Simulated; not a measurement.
# The vacancy V_F in BaSnF6 (R-3) at charge +1, part 2 of 2

Wanted: the geometry of V_F at charge +1 in BaSnF6 (R-3), and the states that it brings. We take a cell of 64 host atoms with 1 F taken out.

Plane-wave PAW DFT, PBEsol and LDA; relaxation and single points of a defect supercell at fixed charge in a uniform background.

So far: The starting structure; Geometry, PBEsol.

## Step 3: Single point on the relaxed structure

Level of this step: plane-wave PAW DFT, PBEsol; single point of a charged defect supercell on the structure relaxed with PBEsol.

The relaxed structure is kept and the sampling changed to a 2×2×2 shifted mesh. This run also reports how far each state near the gap is spread.

The sampling is now a 2×2×2 shifted mesh.

qp1.point/input.yaml reads:

```yaml
crystal:
  checkpoint: "../qp1.relax.run"
  host: checkpoint
total_charge: 1
basis:
  ecutwfc: 420
  xc_grid: 2
hamiltonian:
  xc: pbesol
kpoints:
  mp_grid: { grid: [2, 2, 2], shift: [0.5, 0.5, 0.5] }
scf:
  occupations: { method: fermi_dirac, width: 0.01 }
  max_iter: 100
output:
  forces: true
  eigenvalues: true
  charged_corrections:
    epsilon: [2.44, 2.44, 2.55]
    static_epsilon: [10.54, 10.54, 10.08]
    defect_position: [0.62931, 0.585109, 0.284275]
  eigenstates: { localisation: true }
  populations: true
  band_densities: [{ bands: [v1, v1] }, { bands: [c1, c1] }]
  write_density: true
  write_potential: true
  volumetric_format: npy
  elf: true
checkpoint:
  read: "../qp1.relax.run"
  write: "../qp1.point.run"
  compress: false
  write_wavefunctions: false
  write_every: 100000
```

The run is started by

```bash
$ dft run input.yaml --threads 4 --pin off --max-ram 7536MiB --backend cpu --events-out ev --progress --plain --runs-dir out
```

Numbers of over 12 decimals in the logs are rounded to 6 here.

What it wrote:

```text
[...]
crystal.checkpoint: the structure is that of <dir>, a `relax` run, at its step 6: its result, under pbesol at a charge of 1 e; 63 atoms read, 0 with a starting moment; crystal.structure_sha256 for this input is
[...]
Crystal: 63 atoms, lattice volume = 935.830 Å³
Basis set: ecut = 420 eV, 18341 PW (Γ), exchange–correlation on 144×144×144 points (8 copies of the dense FFT grid, shifted against one another)
Bands: 323, of which v1, the nominal top of the filled ones, is band 260 counted from 1 (259 counted from 0)
Symmetry: 1 space group operations
[...]
k-points: 4 of 8 (time reversal used)
[...]
Stability of the state it starts from, as read at its close in the unpolarized treatment: not read negative (Ritz values of 1 − χ₀K, real part plus size of imaginary part, from 1.1 to 1.3, by its mixing steps under no symmetry)
[...]
iter 1 solved again at ethr=4.52e-8 eV; its pass at ethr=3.10e-3 eV (dr2=2.35e-4 eV) is discarded
[...]
SCF iter   4: F=-132188.983093 eV  HF=-132188.983093 eV  |F-HF|=4.07e-10  |Δ(HF+E_count)|=   5.01e-8  Δρ=8.09e-7  dr2=7.21e-9  ethr=1.92e-11  ⟨swp⟩=9.0  Hψ=8814  notcnv=0
SCF 1 converged in 4 iterations: F = -132188.983093 eV  dr2 = 7.21e-9
[...]
SCF converged after 4 iterations
Free energy (F): -132188.983093 eV
[...]
Internal energy: -132188.983093 eV  (E = F + TS)
E sigma→0 (E₀):  -132188.983093 eV
Fermi energy:    5.589701 eV
[...]
--- Forces (eV/Å), atoms counted from 1 ---
  atom   1  Ba    -0.00077644    -0.00247322     0.00062150
  atom   2  Sn    -0.00208993     0.00102754     0.00238296
  [... 4 atoms left out ...]
  atom   7  F      0.00065944     0.00033901    -0.00016646
  [... 13 atoms left out ...]
  atom  21  F      0.00079432     0.00066063     0.00033701
  [... 16 atoms left out ...]
  atom  38  F      0.00192025    -0.00169061    -0.00131598
  [... 10 atoms left out ...]
  atom  49  Ba     0.00173541     0.00130742     0.00077565
  atom  50  Sn    -0.00542128     0.01016273    -0.01616233
  atom  51  F      0.00327297     0.00348101     0.00111848
  atom  52  F     -0.00028677     0.00123529    -0.00037375
  atom  53  F     -0.00416642    -0.00047234     0.00535091
  [... 1 atom left out ...]
  atom  55  F      0.00032426     0.00426767    -0.00009261
  atom  56  Ba    -0.00244126     0.00125046     0.00174819
  [... 7 atoms left out ...]
  max |Σ_I F_I| component: 2.23e-5 eV/Å
[...]
F Makov-Payne    = n/a  (the rows are of the electrons' constant alone; dft place-levels tells what screens the charge)
[...]
--- Band table (eV) ---
[...]
[... further k-points left out ...]
--- Löwdin populations: 63 sites ---
  site symbol       q [e]
     0     Ba      8.1750
     1     Sn     12.0500
  [... 4 atoms left out ...]
     6      F      7.5700
  [... 13 atoms left out ...]
    20      F      7.5724
  [... 16 atoms left out ...]
    37      F      7.5755
  [... 10 atoms left out ...]
    48     Ba      8.1733
    49     Sn     12.0176
    50      F      7.5203
    51      F      7.5302
    52      F      7.5299
  [... 1 atom left out ...]
    54      F      7.5163
    55     Ba      8.1686
  [... 7 atoms left out ...]
  spilling = 0.005407 (of n_electrons = 520.000000)
--- Band densities, each state counted as filled ---
  window                                       electrons  max residual (eV)  cut levels
  bands: [v1, v1]                               2.000000             3.3e-9           0
  bands: [c1, c1]                               2.000000             3.0e-4           0
```

Wall time 1.7 min (4 threads of Arm Neoverse V2, shared host); peak memory 5 GiB.

The column dr2 measures how far the density is from self-consistency, as an energy; F and HF (Harris–Foulkes) agree once it is small.

Under PBEsol at a 2×2×2 shifted mesh the largest force component on this structure is 0.02 eV/Å.

From eigenstates.tsv, first k-point; energies on the run's zero. The participation number counts the atoms that a state is spread over, of 63; bands count from 0.

```csv
spin,band,energy (eV),occupation,participation,largest share on,share
both,254,3.125,2.00,20.7,F19,0.09
both,255,3.136,2.00,20.5,F36,0.10
both,256,3.167,2.00,24.4,F7,0.10
both,257,3.193,2.00,25.6,F31,0.08
both,258,3.216,2.00,24.4,F19,0.08
both,259,3.272,2.00,24.8,F40,0.08
both,260,7.922,0.00,5.6,Sn50,0.34
both,261,9.108,0.00,39.7,Sn10,0.08
both,262,9.416,0.00,21.6,Sn57,0.14
both,263,9.462,0.00,26.3,Sn34,0.10
both,264,9.505,0.00,14.9,Sn10,0.19
```

Under PBEsol at the first k-point of a 2×2×2 shifted mesh, the highest filled state is spread over 25 of 63 atoms, and the lowest empty one, 4.65 eV above it, is spread over 6 of 63 atoms.

Valence electrons by atom (Löwdin), nearest atoms first, with the excess over far atoms of the same element, which can also hold differences between inequivalent host sites (the log counts sites from 0):

```csv
atom,distance from the centre (Å),electrons,excess
Sn50,2.24,12.018,-0.034
F51,2.41,7.520,-0.046
F55,2.43,7.516,-0.050
F38,2.49,7.576,0.009
F21,2.68,7.572,0.006
F7,2.73,7.570,0.004
F53,2.83,7.530,-0.036
F52,2.85,7.530,-0.036
```

Smooth density of the highest filled band in the ab plane at fractional z = 0.284, through the centre, with atoms of Sn and F within 0.45 Å of it.

Values in Å⁻³, 13 rows by 16 columns, each cell a mean:
```
0.00 0.00 0.00 0.00 0.00 0.00 0.00 0.00 0.00 0.00 0.00 0.00 0.00 0.00 0.00 0.00
0.00 0.00 0.00 0.00 0.00 0.00 0.00 0.00 0.00 0.00 0.00 0.00 0.00 0.00 0.00 0.00
0.00 0.00 0.00 0.00 0.00 0.00 0.00 0.00 0.00 0.00 0.00 0.00 0.00 0.00 0.00 0.00
0.00 0.00 0.00 0.00 0.00 0.00 0.00 0.00 0.00 0.00 0.00 0.00 0.00 0.00 0.00 0.00
0.00 0.01 0.01 0.00 0.00 0.00 0.00 0.00 0.00 0.00 0.00 0.00 0.00 0.00 0.00 0.00
0.00 0.02 0.05 0.01 0.00 0.00 0.00 0.00 0.00 0.00 0.00 0.00 0.00 0.00 0.00 0.00
0.00 0.00 0.00 0.00 0.00 0.01 0.00 0.00 0.00 0.00 0.00 0.00 0.00 0.00 0.00 0.00
0.00 0.00 0.00 0.00 0.00 0.01 0.01 0.00 0.00 0.00 0.00 0.00 0.00 0.00 0.00 0.00
0.00 0.00 0.00 0.00 0.00 0.00 0.00 0.00 0.00 0.00 0.00 0.00 0.00 0.00 0.00 0.00
0.00 0.00 0.00 0.00 0.00 0.00 0.00 0.00 0.00 0.00 0.00 0.00 0.00 0.00 0.01 0.00
0.00 0.01 0.01 0.00 0.00 0.00 0.00 0.00 0.00 0.00 0.00 0.00 0.00 0.00 0.01 0.00
0.00 0.07 0.10 0.02 0.00 0.00 0.00 0.00 0.00 0.06 0.07 0.01 0.00 0.00 0.00 0.00
0.00 0.00 0.05 0.01 0.00 0.00 0.00 0.00 0.00 0.01 0.03 0.01 0.00 0.00 0.00 0.00
```
Columns run along a (9.9 Å), rows up along b (9.9 Å). Atoms in or near the plane, at fractional coordinates: Sn at (0.25, 0.25), F at (0.13, 0.09), Sn at (0.25, 0.75), F at (0.13, 0.58), Sn at (0.75, 0.25), F at (0.63, 0.09), Sn at (0.76, 0.77).

Smooth density of the lowest empty band in the ab plane at fractional z = 0.284, through the centre, with atoms of Sn and F within 0.45 Å of it.

Ten even steps from '0' (0.00 Å⁻³) to '9' (0.19 Å⁻³), each cell a mean:
```
0000000000000000000000000000
0000000000000000000000000000
0000000000000000000012200000
0000000000000000000135531000
0000000000000000001343562000
0000000000000000013640341000
0000000000000000015997520000
0000000000000000024897400000
0000000000000000012443100000
0000000000000000001111000000
0000000000000000000000000000
0000000000000000000000000000
0000000000000000000000000000
0000000000000000000000000000
0000000000000000000000000000
0000000000000000000000000000
0000000000000000000000000000
0000000000000000000000000000
0000000000000000000000000000
0000000000000000000000000000
0000000000000000000000000000
0000000000000000000000000000
0000000000000000000000000000
0000000000000000000000000000
```
Columns run along a (9.9 Å), rows up along b (9.9 Å). Atoms in or near the plane, at fractional coordinates: Sn at (0.25, 0.25), F at (0.13, 0.09), Sn at (0.25, 0.75), F at (0.13, 0.58), Sn at (0.75, 0.25), F at (0.63, 0.09), Sn at (0.76, 0.77).

Electrostatic potential energy in the ab plane at fractional z = 0.284, through the centre, with atoms of Sn and F within 0.45 Å of it. With pseudopotentials it is smooth inside the atoms' cores, unlike the true potential.

Values in eV, 13 rows by 16 columns, each cell a mean:
```
 11  12  12  12  11   9   5  11  11  11  11  10   9   8   4  10
 11  12  10   5   1   4   6  11  12  11   9   1  -5  -2   6  10
 12  10   3  -6   0  -8   6  11  12  11   3  -8   5  -9   3  10
 12  10  -1  -3   4  -7   5  11  12  10   3  -9  -6  -6   3  10
 12   2 -11  -4  -2   6   9  11  11  10   7   4   3   7  10  12
 11 -14 -20   3  11  11  12  11  11  10  10  10  10  11  12  12
 11   9   9  12  12  11   8  11  11  11  11  11  12  11  10  11
 12  12  11   9   8   5  -3  10  11  12  11   9   8   7   4  11
 12  11   7  -4  -6  -4   7  11  12  11   6  -5  -7  -3   8  11
 12  10  -1  -1  11  -7   5  11  12  10  -2  -1   8  -8   6  11
 12   9  -1  -7  -6  -1   8  11  12   9  -1  -7  -6   1   9  12
 12 -11 -22  -1   8  10  12  12  12 -10 -22  -1   8  10  12  12
 11   0  -5  10  12  12  12  11  11  -2  -6   9  12  11  11  11
```
Columns run along a (9.9 Å; values clipped at the 3rd and 97th percentile), rows up along b (9.9 Å). Atoms in or near the plane, at fractional coordinates: Sn at (0.25, 0.25), F at (0.13, 0.09), Sn at (0.25, 0.75), F at (0.13, 0.58), Sn at (0.75, 0.25), F at (0.63, 0.09), Sn at (0.76, 0.77).

## Step 4: Single point on the relaxed structure, LDA

LDA on the same structure is run to see how far the result rests on the functional, though not on the errors that semilocal functionals share; the sampling changes too, to one point at (¼, ¼, ¼), so differences hold both changes.

The sampling is now one point at (¼, ¼, ¼).

qp1.lda/input.yaml reads:

```yaml
crystal:
  checkpoint: "../qp1.relax.run"
  host: checkpoint
total_charge: 1
basis:
  ecutwfc: 420
  xc_grid: 2
hamiltonian:
  xc: lda
kpoints:
  mp_grid: { grid: [1, 1, 1], shift: [0.25, 0.25, 0.25] }
scf:
  occupations: { method: fermi_dirac, width: 0.01 }
  max_iter: 100
output:
  forces: true
  eigenvalues: true
  charged_corrections:
    epsilon: [2.44, 2.44, 2.55]
    static_epsilon: [10.54, 10.54, 10.08]
    defect_position: [0.62931, 0.585109, 0.284275]
checkpoint:
  write: "../qp1.lda.run"
  compress: false
  write_wavefunctions: false
  write_every: 100000
```

What it wrote:

```text
[...]
Crystal: 63 atoms, lattice volume = 935.830 Å³
Basis set: ecut = 420 eV, 18341 PW (Γ), exchange–correlation on 144×144×144 points (8 copies of the dense FFT grid, shifted against one another)
Bands: 323, of which v1, the nominal top of the filled ones, is band 260 counted from 1 (259 counted from 0)
Symmetry: 1 space group operations
[...]
k-points: 1
[...]
SCF iter   1: F=—  HF=-130649.103259 eV  |F-HF|=—  |Δ(HF+E_count)|=         —  Δρ=1.45e-2  dr2=1.53e0  ethr=1.77e-3  ⟨swp⟩=6.0  Hψ=1398  notcnv=0  defer=52
[...]
SCF iter   3: F=—  HF=-130648.660161 eV  |F-HF|=—  |Δ(HF+E_count)|=   1.95e-2  Δρ=1.61e-3  dr2=1.72e-2  ethr=9.81e-6  ⟨swp⟩=3.0  Hψ=516  notcnv=0  defer=32
[...]
Internal energy: -130648.654311 eV  (E = F + TS)
E sigma→0 (E₀):  -130648.654311 eV
Fermi energy:    5.221674 eV
[...]
--- Forces (eV/Å), atoms counted from 1 ---
  atom   1  Ba    -0.00271407     0.01543320     0.00614508
  atom   2  Sn    -0.00032333    -0.00667021    -0.00148038
  [... 4 atoms left out ...]
  atom   7  F      0.04263445    -0.15113103    -0.12818458
  [... 13 atoms left out ...]
  atom  21  F     -0.17081974     0.01885329    -0.10476635
  [... 16 atoms left out ...]
  atom  38  F      0.14008060     0.07357501    -0.10327184
  [... 10 atoms left out ...]
  atom  49  Ba    -0.00402421     0.03024784    -0.02502579
  atom  50  Sn    -0.01660884     0.04425122     0.05449160
  atom  51  F     -0.11517179    -0.05574906     0.13240807
  atom  52  F     -0.16175967     0.05979032    -0.09388973
  atom  53  F      0.08328140     0.15366759    -0.09159719
  [... 1 atom left out ...]
  atom  55  F      0.14979453     0.02132235     0.13214218
  atom  56  Ba    -0.01130746    -0.07641160    -0.00862369
  [... 7 atoms left out ...]
  max |Σ_I F_I| component: 1.41e-5 eV/Å
[...]
--- Band table (eV) ---
[...]
[key lines of the parts left out:]
SCF converged after 9 iterations
Free energy (F): -130648.654311 eV
```

Elapsed: 21 s, on 4 threads; peak memory 1.7 GiB; 78 s of CPU time.

Under LDA at one point at (¼, ¼, ¼) the largest force component on this structure is 0.17 eV/Å, so it isn't at rest in these settings. Filled and empty levels lie 4.52 eV apart, against 4.65 eV under PBEsol at the same k-points.

## Step 5: What came out

| Property | Result |
| --- | --- |
| charge | +1 |
| total moment | none, the run has no spin polarisation |
| energy gained in the first finished relaxation of this state as set up | 1.80 eV, from the randomly displaced start |
| largest displacement from the ideal sites (PBEsol) | 0.31 Å |
| atoms nearest to the centre (PBEsol) | Sn 2.24, F 2.41, F 2.43, F 2.49, F 2.68, F 2.73 Å |
| highest filled state at the first k-point | spread over 25 of 63 atoms |
| lowest empty state at the first k-point | 4.65 eV above it, spread over 6 of 63 atoms |

At charge +1 the cell relaxes by 1.80 eV from its start (a figure that depends in part on that start) in its first finished relaxation; after the last one (PBEsol) atoms stand up to 0.31 Å from the ideal sites; at the first k-point the highest filled state is spread over 25 of 63 atoms and the lowest empty one lies 4.65 eV above it. The energy fell by 1.795 eV from the randomly displaced start; against the sites as typed, F51 ends farthest off, by 0.31 Å, once the mean shift is taken out. Limits: PBEsol makes the gap too small and tends to spread out bound carriers; spin–orbit coupling, which can matter with heavy atoms, is left out.

[Logs are printed without paths, hosts, clocks, repeated set-up lines and the standing remarks that a program may print on its own settings, such as how far it seeks lower states.]

[Hosts, paths, dates, database ids (printed as entryN), source tags and the programs' standing remarks are cut or masked in the printed files.]

[A defect's name tells the site on which it was built; relaxed atoms can leave that site.]

[For some hosts the program warned that the k-mesh of the response run may be too coarse for force constants and the static dielectric constant; such warnings are not shown here.]
